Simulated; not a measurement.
# Charge state −4 of V_Ta in LiTaO3 (R3c), part 2 of 2

How does the lattice of LiTaO3 (R3c) respond to V_Ta at charge −4, and which states lie at the filling edge? The model is a cell of 80 host atoms with 1 Ta taken out.

Plane-wave PAW DFT, PBEsol; relaxation and single points of a defect supercell at fixed charge in a uniform background.

So far: The structure; Relaxation, PBEsol.

**2. Relaxation, PBEsol (continued)**

Level of this step: plane-wave PAW DFT, PBEsol; relaxation of all atoms of a defect supercell at fixed charge in a uniform background.

Relaxation path (22 of 27):

| step | energy less that of the first step (eV) | largest force component (eV/Å) |
| --- | --- | --- |
| 1 | 0.0000 | 5.0634 |
| 2 | -4.5722 | 1.0470 |
| 3 | -5.0678 | 0.5205 |
| 5 | -5.5179 | 0.4808 |
| 6 | -5.5153 | 0.6571 |
| 7 | -5.6013 | 0.2574 |
| 8 | -5.6315 | 0.3442 |
| 10 | -5.6642 | 0.1901 |
| 11 | -5.6722 | 0.1238 |
| 12 | -5.6753 | 0.0536 |
| 13 | -5.6763 | 0.0256 |
| 15 | -5.6791 | 0.0331 |
| 16 | -5.6929 | 0.0915 |
| 17 | -5.7307 | 0.1524 |
| 18 | -5.7849 | 0.2104 |
| 20 | -5.8576 | 0.2033 |
| 21 | -5.8493 | 0.3266 |
| 22 | -5.8751 | 0.1845 |
| 23 | -5.8783 | 0.1854 |
| 25 | -5.8863 | 0.0258 |
| 26 | -5.8829 | 0.0870 |
| 27 | -5.8871 | 0.0140 |

Relaxation steps 6, 21, 26 were tried and not accepted.

The atoms that moved most (Å, from the sites as typed, ahead of the random displacement, the mean shift of all atoms taken out):

| atom | dx | dy | dz | length |
| --- | --- | --- | --- | --- |
| Li50 | -0.902 | 1.153 | 0.067 | 1.465 |
| Li30 | 1.361 | 0.155 | 0.071 | 1.372 |
| Li60 | -0.092 | -0.390 | -0.005 | 0.401 |
| Li2 | -0.029 | 0.053 | 0.375 | 0.380 |
| O67 | -0.193 | 0.322 | -0.048 | 0.379 |
| O36 | 0.005 | -0.205 | 0.166 | 0.264 |
| O55 | 0.150 | 0.080 | 0.171 | 0.241 |
| O48 | 0.086 | 0.023 | -0.128 | 0.156 |

The largest force component ends at 0.0140 eV/Å, within the tolerance of 0.02 eV/Å. The energy fell by 5.89 eV, counted from the randomly displaced start.

The atoms nearest to the centre after the run:

| atom | distance (Å) |
| --- | --- |
| Li50 | 1.812 |
| Li30 | 1.900 |
| O55 | 2.126 |
| O36 | 2.142 |
| O14 | 2.170 |
| O48 | 2.199 |
| O29 | 2.212 |
| O67 | 2.223 |

**3. Levels and charges at this geometry**

Defect states can disperse in a cell of this size, so the energy is taken again at a 2×2×2 shifted mesh, on the relaxed structure. This run also reports how far each state near the gap is spread, and the spin density at the nuclei.

The sampling is now a 2×2×2 shifted mesh.

File qm4_M1.point/input.yaml:

```yaml
crystal:
  checkpoint: "../qm4_M1.relax.run"
  host: checkpoint
total_charge: -4
basis:
  ecutwfc: 420
  xc_grid: 2
hamiltonian:
  xc: pbesol
kpoints:
  mp_grid: { grid: [2, 2, 2], shift: [0.5, 0.5, 0.5] }
magnetization:
  spin_polarized: true
  initial_magnetization: 1
  spin_locking: { lock_magnetization: hard }
scf:
  occupations: { method: fermi_dirac, width: 0.01 }
  max_iter: 80
output:
  forces: true
  eigenvalues: true
  charged_corrections:
    epsilon: [5.06, 5.06, 5.17]
    static_epsilon: [42.66, 42.66, 37.55]
    defect_position: [0.499596, 0.499596, 0.499596]
  eigenstates: { localisation: true }
  populations: true
  efg: {}
checkpoint:
  read: "../qm4_M1.relax.run"
  write: "../qm4_M1.point.run"
  compress: false
  write_wavefunctions: false
  write_every: 100000
```

Started as:

```bash
> dft run input.yaml --threads 4 --pin off --max-ram 14131MiB --backend cpu --events-out ev --progress --plain --runs-dir out
```

Numbers of over 12 decimals in the logs are rounded to 6 here.

Output:

```text
[...]
crystal.checkpoint: the structure is that of <dir>, a `relax` run, at its step 27: its result, under pbesol at a charge of -4 e; 79 atoms read, 0 with a starting moment; crystal.structure_sha256 for this input is
Ta: output.efg is read without spin–orbit coupling, which moves field gradients at and beside such atoms by some per cent and up to a factor of two; PAW files take it under magnetization.noncollinear and magnetization.spin_orbit
[...]
Crystal: 79 atoms, lattice volume = 840.170 Å³
Basis set: ecut = 420 eV, 16399 PW (Γ), exchange–correlation on 150×150×150 points (8 copies of the dense FFT grid, shifted against one another)
Bands: 347, of which v1, the nominal top of the filled ones, is band 268 counted from 1 (267 counted from 0)
Symmetry: 1 space group operations
[...]
k-points: 4 of 8 (time reversal used)
[...]
Stability of the state it starts from, as read at its close in the collinear treatment: not read negative (Ritz values of 1 − χ₀K, real part plus size of imaginary part, from 1.0 to 1.2, by its mixing steps under no symmetry); [...]
Starting moments: Σ|m| = 1 μB on 79 of 79 sites; this step starts from the density that it was given
[...]
iter 1 solved again at ethr=7.45e-7 eV; its pass at ethr=3.10e-3 eV (dr2=3.99e-3 eV) is discarded
[...]
SCF iter   8: F=-177315.867053 eV  HF=-177315.867053 eV  |F-HF|=1.43e-9  |Δ(HF+E_count)|=   5.75e-8  Δρ=9.40e-7 (↑8.13e-7 ↓9.40e-7)  dr2=2.04e-8  dr2_m=1.61e-9  M=1.000 μB ∫|m|=1.125 μB  ethr=1.87e-11  ⟨swp⟩=5.4  Hψ=7788  notcnv=0
SCF 1 converged in 8 iterations: F = -177315.867053 eV  dr2 = 2.04e-8
[...]
SCF converged after 8 iterations
[...]
Magnetization: 1.0000 μB (268.0000 up, 267.0000 down)
Absolute magnetization: 1.1259 μB (∫|ρ↑−ρ↓|, with the PAW one-centre terms)
[...]
Per-site moments (μB) at R_I (Å): [(-8.992346539574598e-6, 0.821324), (-8.443008504818723e-6, 0.818226), (-6.833656111515527e-5, 0.791250), [... 76 left out ...]
Free energy (F): -177315.867053 eV
[...]
Internal energy: -177315.867053 eV  (E = F + TS)
E sigma→0 (E₀):  -177315.867053 eV
Fermi energy:    7.643551 (↑ 9.141160, ↓ 7.642123) eV
[...]
--- Forces (eV/Å), atoms counted from 1 ---
  atom   1  Li    -0.00041033    -0.00098486     0.00362359
  atom   2  Li     0.00000155    -0.00058644     0.00196406
  [... 11 atoms left out ...]
  atom  14  O      0.00290511     0.00207597     0.00165125
  [... 14 atoms left out ...]
  atom  29  O      0.00032583    -0.00732960     0.01182074
  atom  30  Li    -0.00081253     0.00444118     0.00287092
  [... 5 atoms left out ...]
  atom  36  O      0.00564919     0.00291560     0.02061061
  [... 11 atoms left out ...]
  atom  48  O     -0.00293545     0.01129951     0.00246998
  [... 1 atom left out ...]
  atom  50  Li     0.00321933    -0.00609747     0.01017211
  [... 4 atoms left out ...]
  atom  55  O      0.02423011     0.00348994     0.03604488
  [... 4 atoms left out ...]
  atom  60  Li     0.00508270    -0.00027069     0.00199193
  [... 6 atoms left out ...]
  atom  67  O     -0.02168450     0.01297264    -0.00042466
  [... 12 atoms left out ...]
  max |Σ_I F_I| component: 1.58e-5 eV/Å
--- PAW observables at the nuclei: V_zz in 10²¹ V/m², potentials from the cell's mean, atoms counted from 1 ---
  [... 2 lines on atoms farther from the defect left out ...]
  atom   2  Li V_zz =    +0.020396   η = 0.6124   by run symmetry: allowed
            electrostatic potential = -173.297031 V   contact ρ = 92.969995 e/Å³   contact ρ_s (e/Å³): all electrons -0.000082, valence -0.000082
  [... 22 lines on atoms farther from the defect left out ...]
  atom  14  O  V_zz =    -2.924504   η = 0.0961   by run symmetry: allowed
[...]
atom  29  O  V_zz =    -3.267830   η = 0.0981   by run symmetry: allowed
[...]
atom  30  Li V_zz =    -0.226191   η = 0.3233   by run symmetry: allowed
[...]
atom  36  O  V_zz =    -2.897044   η = 0.1457   by run symmetry: allowed
[...]
atom  48  O  V_zz =    -2.761590   η = 0.2115   by run symmetry: allowed
[...]
atom  50  Li V_zz =    -0.187747   η = 0.2330   by run symmetry: allowed
[...]
atom  55  O  V_zz =    -2.667062   η = 0.0449   by run symmetry: allowed
[...]
atom  60  Li V_zz =    +0.152125   η = 0.9412   by run symmetry: allowed
[...]
atom  67  O  V_zz =   +17.634621   η = 0.1155   by run symmetry: allowed
[...]
F Makov-Payne    = n/a  (the rows are of the electrons' constant alone; dft place-levels tells what screens the charge)
[...]
--- Band table (eV; the first three rows and the last of 8) ---
[...]
[... further k-points left out ...]
--- Löwdin populations: 79 sites ---
  site symbol       q [e]    m [muB]
     0     Li      2.2928    -0.0001
     1     Li      2.2789    -0.0001
  [... 11 atoms left out ...]
    13      O      6.7929     0.0017
  [... 14 atoms left out ...]
    28      O      6.7459     0.0076
    29     Li      2.2674    -0.0002
  [... 5 atoms left out ...]
    35      O      6.7961     0.0074
  [... 11 atoms left out ...]
    47      O      6.8309     0.0030
  [... 1 atom left out ...]
    49     Li      2.2641    -0.0002
  [... 4 atoms left out ...]
    54      O      6.7954     0.0176
  [... 4 atoms left out ...]
    59     Li      2.2781    -0.0019
  [... 6 atoms left out ...]
    66      O      6.6169     0.6801
  [... 12 atoms left out ...]
  spilling = 0.005621 (of n_electrons = 535.000000)
```

It took 2.9 min on 4 threads of Arm Neoverse V2, shared host; peak memory 5.7 GiB.

Under PBEsol at a 2×2×2 shifted mesh the largest force component on this structure is 0.13 eV/Å, so it isn't at rest in these settings.

States next to the filling edge at the first k-point, on the run's own zero (eigenstates.tsv). The participation number counts the atoms that a state is spread over, of 79; bands count from 0.

| spin | band | energy (eV) | occupation | participation | largest share on | share |
| --- | --- | --- | --- | --- | --- | --- |
| down | 261 | 7.169 | 1.00 | 24.7 | O55 | 0.10 |
| down | 262 | 7.196 | 1.00 | 24.6 | O36 | 0.10 |
| down | 263 | 7.234 | 1.00 | 18.3 | O36 | 0.17 |
| down | 264 | 7.264 | 1.00 | 18.8 | O38 | 0.12 |
| down | 265 | 7.289 | 1.00 | 12.0 | O29 | 0.23 |
| down | 266 | 7.381 | 1.00 | 10.2 | O36 | 0.18 |
| down | 267 | 7.912 | 0.00 | 2.7 | O67 | 0.57 |
| down | 268 | 10.893 | 0.00 | 18.6 | Ta32 | 0.09 |
| down | 269 | 10.994 | 0.00 | 22.1 | Ta3 | 0.09 |
| down | 270 | 11.133 | 0.00 | 21.2 | Ta3 | 0.11 |
| down | 271 | 11.384 | 0.00 | 21.5 | Ta63 | 0.11 |
| up | 262 | 7.160 | 1.00 | 23.2 | O54 | 0.09 |
| up | 263 | 7.181 | 1.00 | 22.5 | O36 | 0.09 |
| up | 264 | 7.238 | 1.00 | 14.5 | O36 | 0.20 |
| up | 265 | 7.250 | 1.00 | 19.3 | O38 | 0.11 |
| up | 266 | 7.272 | 1.00 | 12.9 | O29 | 0.22 |
| up | 267 | 7.372 | 1.00 | 10.4 | O55 | 0.16 |
| up | 268 | 10.890 | 0.00 | 18.5 | Ta32 | 0.09 |
| up | 269 | 10.993 | 0.00 | 22.1 | Ta3 | 0.09 |
| up | 270 | 11.130 | 0.00 | 21.2 | Ta3 | 0.11 |
| up | 271 | 11.375 | 0.00 | 21.6 | Ta63 | 0.12 |
| up | 272 | 11.431 | 0.00 | 27.2 | Ta62 | 0.11 |

Under PBEsol at the first k-point of a 2×2×2 shifted mesh, the highest filled state is spin down, spread over 10 of 79 atoms, and the lowest empty one, 0.53 eV above it, is spin down, spread over 3 of 79 atoms.

Valence electrons by atom (Löwdin), nearest atoms first, with the excess over far atoms of the same element, which can also hold differences between inequivalent host sites (the log counts sites from 0):

| atom | distance from the centre (Å) | electrons | excess |
| --- | --- | --- | --- |
| Li50 | 1.81 | 2.264 | -0.030 |
| Li30 | 1.90 | 2.267 | -0.026 |
| O55 | 2.13 | 6.795 | 0.029 |
| O36 | 2.14 | 6.796 | 0.030 |
| O14 | 2.17 | 6.793 | 0.027 |
| O48 | 2.20 | 6.831 | 0.065 |
| O29 | 2.21 | 6.746 | -0.020 |
| O67 | 2.22 | 6.617 | -0.149 |

The largest moments in the atoms' spheres: O67 0.56, O65 0.20, O69 0.02, O57 0.02, O55 0.01, O59 0.01 μB.

Isotropic hyperfine couplings from the contact spin densities (Fermi contact term with core polarisation, no dipolar part), the largest:

| atom | isotope | distance from the centre (Å) | contact spin density (e/Å³) | A (MHz) |
| --- | --- | --- | --- | --- |
| Ta63 | 181Ta | 3.74 | -0.792 | -63.6 |
| Ta32 | 181Ta | 5.13 | -0.278 | -22.3 |
| O65 | 17O | 4.40 | 0.218 | -19.6 |
| O67 | 17O | 2.22 | 0.179 | -16.1 |
| Li21 | 7Li | 3.35 | -0.00970 | -2.5 |
| Ta72 | 181Ta | 7.43 | -0.0296 | -2.4 |
| O69 | 17O | 3.74 | 0.0226 | -2.0 |
| Li71 | 7Li | 6.16 | 0.00717 | 1.8 |
| O64 | 17O | 5.56 | -0.0205 | 1.8 |
| Ta23 | 181Ta | 3.76 | 0.0220 | 1.8 |

**4. Results**

```yaml
charge: −4
total_moment: 1.00 μB, locked in the input
energy_gained_in_the_first_finished_relaxation_of_this_state_as_set_up: 5.89 eV, from the randomly displaced start
largest_displacement_from_the_ideal_sites: 1.47 Å
atoms_nearest_to_the_centre: Li 1.81, Li 1.90, O 2.13, O 2.14, O 2.17, O 2.20, O 2.21, O 2.22 Å
highest_filled_state_at_the_first_k_point: spin down, spread over 10 of 79 atoms
lowest_empty_state_at_the_first_k_point: 0.53 eV above it, spin down, spread over 3 of 79 atoms
largest_moment_in_an_atom_s_sphere: 0.56 μB on O67
largest_contact_hyperfine_coupling: -64 MHz (181Ta, Ta63)
```

**Reading.** At charge −4 the cell relaxes by 5.89 eV from its start (a figure that depends in part on that start) in its first finished relaxation; after the last one (PBEsol) atoms stand up to 1.47 Å from the ideal sites; at the first k-point the highest filled state is spread over 10 of 79 atoms and the lowest empty one lies 0.53 eV above it. The energy fell by 5.887 eV from the randomly displaced start; against the sites as typed, Li50 ends farthest off, by 1.47 Å, once the mean shift is taken out. What this leaves open: PBEsol makes the gap too small and tends to spread out bound carriers; spin–orbit coupling, which can matter with heavy atoms, is left out; force components of up to 0.13 eV/Å remain in a run at the final settings.

[Logs are printed without paths, hosts, clocks, repeated set-up lines and the standing remarks that a program may print on its own settings, such as how far it seeks lower states.]

[Hosts, paths, dates, database ids (printed as entryN), source tags and the programs' standing remarks are cut or masked in the printed files.]

[A defect's name tells the site on which it was built; relaxed atoms can leave that site.]

[For some hosts the program warned that the k-mesh of the response run may be too coarse for force constants and the static dielectric constant; such warnings are not shown here.]
